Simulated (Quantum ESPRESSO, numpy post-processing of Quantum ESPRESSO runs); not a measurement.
# Pisarenko plot of p-type rutile TiO₂: density-of-states mass and Seebeck coefficient at heavy doping

## Problem

A few samples of known carrier density are often all there is to judge a thermoelectric material by. The Pisarenko plot, |S| against ln n, turns them into a mass and an extrapolation towards heavy doping, where the power factor usually peaks. Here the method is tried on computed data, for which the answer can be checked.

The material is rutile TiO₂ with holes as carriers. Real rutile is readily made n-type and hardly ever p-type, so the doping is an assumption: the bands stay rigid and every acceptor is ionised. The bands come from density-functional theory (PBE, scalar-relativistic, plane waves with SSSP efficiency pseudopotentials, Quantum ESPRESSO). Starting structures of one or more of the runs were taken from the Crystallography Open Database. The Boltzmann equation with a constant relaxation time then gives S, averaged over the diagonal of the tensor.

At 300 K the computed |S| is 606.6, 512.1, 408.7 and 315.1 µV/K for hole densities of 1×10¹⁸, 3×10¹⁸, 1×10¹⁹ and 3×10¹⁹ cm⁻³. Two heavier dopings are withheld.

| quantity | symbol | value | unit | origin |
| --- | --- | --- | --- | --- |
| temperature | T | 300 | K | setting of the series |
| first withheld doping | n_1^* | 1.0×10²⁰ | cm⁻³ | setting of the series |
| second withheld doping | n_2^* | 3.0×10²⁰ | cm⁻³ | setting of the series |
| ∣S∣ at the lightest fitted doping, 1×10¹⁸ cm⁻³ | ∣S_0∣ | 606.6 | µV/K | computed [1] |

[1] Computed: Quantum ESPRESSO runs, post-processed, DFT PBE, scalar-relativistic, plane waves, SSSP efficiency pseudopotentials.

Constants: k_B = 8.6173×10⁻⁵ eV/K; m_0 = 9.1094×10⁻³¹ kg; h = 6.6261×10⁻³⁴ J s; k_B = 1.3806×10⁻²³ J/K.

(a) Fit a straight line to |S| against ln n.

(b) Find the density-of-states mass from the lightest of the four dopings, and test whether the other three give the same.

(c) Predict |S| at the two withheld dopings, from the line and from the first degeneracy correction.

(d) At the heavier of the two, evaluate the parabolic band without expansion, and use it to separate the error of the expansion from that of the band model.

## Solution

### From the Boltzmann equation to a straight line

With energies E counted from the band edge into the band, and μ the Fermi level on the same scale,

|S| = (1/eT) ∫σ(E)(E − μ)(−∂f/∂E)dE / ∫σ(E)(−∂f/∂E)dE

The function σ(E) is the product of relaxation time, squared velocity and density of states. For a parabolic band and a constant relaxation time it goes as E^(3/2). Integration by parts gives, with η = μ/k_BT,

|S| = (k_B/e)[(5/3)F₃/₂(η)/F₁/₂(η) − η]

F_j(η) = ∫₀^∞ t^j dt/(exp(t − η) + 1)

The carrier density is

n = N(2/√π)F₁/₂(η), N = 2(2πm_d k_BT/h²)^(3/2)

Far from degeneracy the Fermi function becomes an exponential. Then η = ln(n/N), and

|S| = (k_B/e)[5/2 − ln(n/N)]

The slope against ln n is −k_B/e for any such band; only the intercept carries the mass.

Keeping the next term in x = n/N gives η = ln x + x/√8, while (5/3)F₃/₂/F₁/₂ becomes (5/2)(1 + x/2^(5/2)). Hence

|S| = (k_B/e)[5/2 − ln x + cx], c = 5/2^(7/2) − 1/√8 = 0.0884

### The fitted line

Let X = ln(n/10¹⁸ cm⁻³).

Fitted rows, X = ln(n/10¹⁸ cm⁻³); u = X less its mean, w = |S| less its mean; the sums of the last two columns are S_xx and S_xy (computed: Quantum ESPRESSO runs, post-processed, DFT PBE, scalar-relativistic, plane waves, SSSP efficiency pseudopotentials):

| n (cm⁻³) | X | ∣S∣ (µV/K) | u | w | u² | u·w |
| --- | --- | --- | --- | --- | --- | --- |
| 1×10¹⁸ | 0.000 | 606.6 | −1.7007 | 145.98 | 2.8924 | −248.27 |
| 3×10¹⁸ | 1.099 | 512.1 | −0.6017 | 51.48 | 0.3620 | −30.98 |
| 1×10¹⁹ | 2.303 | 408.7 | 0.6023 | −51.92 | 0.3628 | −31.27 |
| 3×10¹⁹ | 3.401 | 315.1 | 1.7003 | −145.52 | 2.8910 | −247.43 |
| sum | 6.803 | 1842.5 |  |  | 6.5082 | −557.95 |
| mean | 1.7007 | 460.62 |  |  |  |  |

The slope and the intercept at 10¹⁸ cm⁻³ are

b = S_xy/S_xx = −557.95/6.5082 = −85.73 µV/K

a = 460.62 − (−85.73) × 1.7007 = 606.42 µV/K

Residuals of the line, |S| less (intercept + slope × X) (arithmetic):

| X | ∣S∣ | line | residual |
| --- | --- | --- | --- |
| 0.000 | 606.6 | 606.42 | 0.18 |
| 1.099 | 512.1 | 512.20 | −0.10 |
| 2.303 | 408.7 | 408.98 | −0.28 |
| 3.401 | 315.1 | 314.85 | 0.25 |

The root of the summed squared residuals over 4 − 2 = 2 degrees of freedom is s = 0.30 µV/K. The residuals are positive at both ends and negative between, so the points curve slightly upwards.

### The mass from the lightest doping

The universal slope is

k_B/e = 8.6173×10⁻⁵ × 10⁶ = 86.17 µV/K

The non-degenerate law holds best at the lightest fitted doping, so that row is used in place of the fitted intercept:

N = 10¹⁸ × exp(606.6/86.17 − 2.5) = 9.37×10¹⁹ cm⁻³

With N in m⁻³, a factor of 10⁶, the definition of N is solved for the mass:

m_d = (N/2)^(2/3) h²/(2πk_BT)

m_d = (9.37×10²⁵/2)^(2/3) × (6.6261×10⁻³⁴)²/(2.602×10⁻²⁰) / (9.1094×10⁻³¹) = 2.41 m₀

This mass counts all valleys and bands that hold carriers. The same recipe applied to each row gives:

Mass that the same recipe gives from each fitted row (a rise at the heaviest rows holds the degeneracy that the recipe omits) (arithmetic):

| n (cm⁻³) | m_d (m₀) |
| --- | --- |
| 1×10¹⁸ | 2.41 |
| 3×10¹⁸ | 2.41 |
| 1×10¹⁹ | 2.42 |
| 3×10¹⁹ | 2.44 |

The small rise at the heavy end is the degeneracy that the recipe leaves out.

### Predictions for the withheld dopings

At 1.0×10²⁰ cm⁻³ the line gives

|S₁|(line) = 606.42 − 85.73 × ln(100) = 211.6 µV/K

With x₁ = 1.0×10²⁰/(9.37×10¹⁹) = 1.067, the corrected form gives

|S₁|(corr) = 86.17 × (2.5 − 0.06507 + 0.09434) = 217.9 µV/K

At 3.0×10²⁰ cm⁻³ the line gives

|S₂|(line) = 606.42 − 85.73 × ln(300) = 117 µV/K

Here x₂ = 3.0×10²⁰/(9.37×10¹⁹) = 3.20, which is no longer small:

|S₂|(corr) = 86.17 × (2.5 − 1.163 + 0.0884 × 3.20) = 140 µV/K

### The parabolic band without expansion

The Fermi level follows from (2/√π)F₁/₂(η) = 3.20. For a trial η the integral is taken by quadrature; the substitution t = y² makes the integrand smooth, and the tail beyond t ≈ 25 is negligible. Adjusting η until both sides agree gives η₂ = 2.25, inside the band.

Fermi integrals at that η (arithmetic):

| j | F_j(η) |
| --- | --- |
| 1/2 | 2.838 |
| 3/2 | 6.538 |

|S₂|(par) = 86.17 × [(5/3) × 6.538/2.838 − 2.25] = 137 µV/K

### Both ends of the series

Further members of the series, neither fitted nor withheld (lighter or heavier dopings) (computed: Quantum ESPRESSO runs, post-processed, DFT PBE, scalar-relativistic, plane waves, SSSP efficiency pseudopotentials):

| n (cm⁻³) | ∣S∣ (µV/K) |
| --- | --- |
| 1×10¹⁷ | 805.0 |
| 1×10²¹ | 62.8 |

From 10¹⁷ to 10¹⁸ cm⁻³, |S| falls from 805.0 to 606.6 µV/K. Over the 2.303 units of X in a decade this is a slope of about 86 µV/K, the universal value. At the other end the fitted line reaches zero at X = 606.42/85.73, or about 7.1, just above 10²¹ cm⁻³, whereas the computed |S| at 10²¹ cm⁻³ is still 62.8 µV/K. The line must not be carried that far.

### Comparison with the full calculation

| quantity | this estimate | held against | unit | estimate less reference |
| --- | --- | --- | --- | --- |
| ∣S∣ at 1×10²⁰ cm⁻³, fitted line | 211.6 | 215.2 (a) | µV/K | −3.6 (−1.7 %) |
| the same, with the degeneracy term | 217.9 | 215.2 (a) | µV/K | +2.7 (+1.3 %) |
| ∣S∣ at 3×10²⁰ cm⁻³, fitted line | 117 | 132 (a) | µV/K | −15.0 (−11.4 %) |
| the same, with the degeneracy term | 140 | 132 (a) | µV/K | +8.0 (+6.1 %) |
| the same, parabolic band with the full integrals | 137 | 132 (a) | µV/K | +5.0 (+3.8 %) |
| size of the slope: k_B/e against the fitted one | 86.17 | 85.73 (b) | µV/K | +0.44 (+0.5 %) |
| density-of-states mass, against the value from the integrated density of states at 300 K | 2.41 | 2.50 (c) | m₀ | −0.090 (−3.6 %) |

(a) Full calculation of the withheld doping, by Quantum ESPRESSO runs, post-processed, DFT PBE, scalar-relativistic, plane waves, SSSP efficiency pseudopotentials.

(b) The fit above.

(c) Full calculation, as in [1].

The references are computed from the same bands, so the comparison tests the parabolic model and not PBE.

**Slope.** The fitted slope is slightly too shallow, as degeneracy requires. At the heaviest fitted doping x is about 0.3, and the term cx lifts |S| by roughly 2.4 µV/K. Spread over the 3.4 units of X in the fit, this is a tilt of about 0.7 µV/K, enough to account for the 0.44 found.

**Mass.** Counting states gives a mass 0.09 m₀ larger than the Seebeck coefficient does. Since N goes as m_d^(3/2), the two agree if the mean energy of the transported holes lies about 0.06 k_BT below the parabolic 5/2 k_BT. In other words, averaged over thermal energies, the computed σ(E) rises slightly more slowly than E^(3/2).

**Heavier withheld doping.** The corrected form is 8 µV/K too high. Of this, 3 µV/K come from cutting off the expansion (140 against 137) and 5 µV/K from the parabolic band itself (137 against 132). The line is too low because it omits degeneracy, an error of about 20 µV/K against the full parabolic value, of which the band's departure from a parabola hides 5.

**Lighter withheld doping.** The first omitted term of the expansion goes as x², so at a third of the doping it is worth only about 0.3 µV/K. Nearly all of the +2.7 µV/K therefore belongs to the band shape. The line's miss of −3.6 µV/K is flattered by cancellation: the omitted degeneracy term is about 8 µV/K, partly offset by the band shape and by the shallower fitted slope.

For this valence band, then, the line serves up to about 10²⁰ cm⁻³, and the corrected form remains usable at three times that density.

### What a measurement would add

The constant 5/2 belongs to the constant relaxation time. Scattering by acoustic phonons would make it 2, lowering the non-degenerate line by about 43 µV/K, far more than the misses at the withheld dopings. A mass read from such data with 5/2 would be too small by a factor of about 1.4. Ionised impurities would make the constant 4 and err the other way. Phonon drag is also left out, and if holes in rutile localise on oxygen, the band picture itself fails.

### A neighbouring quantity

The same law fixes how |S| changes with temperature at a constant light doping. Because N grows as the three-halves power of T, |S| should rise linearly with the logarithm of temperature, with a slope of one and a half times k_B/e. The constant set by the scattering drops out if the relaxation time follows a single power of energy, so a departure from this slope marks a band that is not parabolic. In the full calculation |S| rises somewhat less than this on heating above 300 K, as holes spread deeper into the band.

Wall times in the study that this comes from, which may hold more runs than are used here (Quantum ESPRESSO's pw.x, PBE, TiO2, 6 atoms, cutoff 60 Ry), all on 4 MPI ranks of Arm Neoverse V2, shared host:

| run | k-mesh | dense mesh | wall time |
| --- | --- | --- | --- |
| SCF | 6×6×10 | – | 37 s |
| states at fixed density | 10×10×14 | 10×10×14 | 35 s |

Each time is that of one step. Some steps read the files of earlier runs, which need not all be listed here.

[This study's Quantum ESPRESSO runs used version 7.5.]
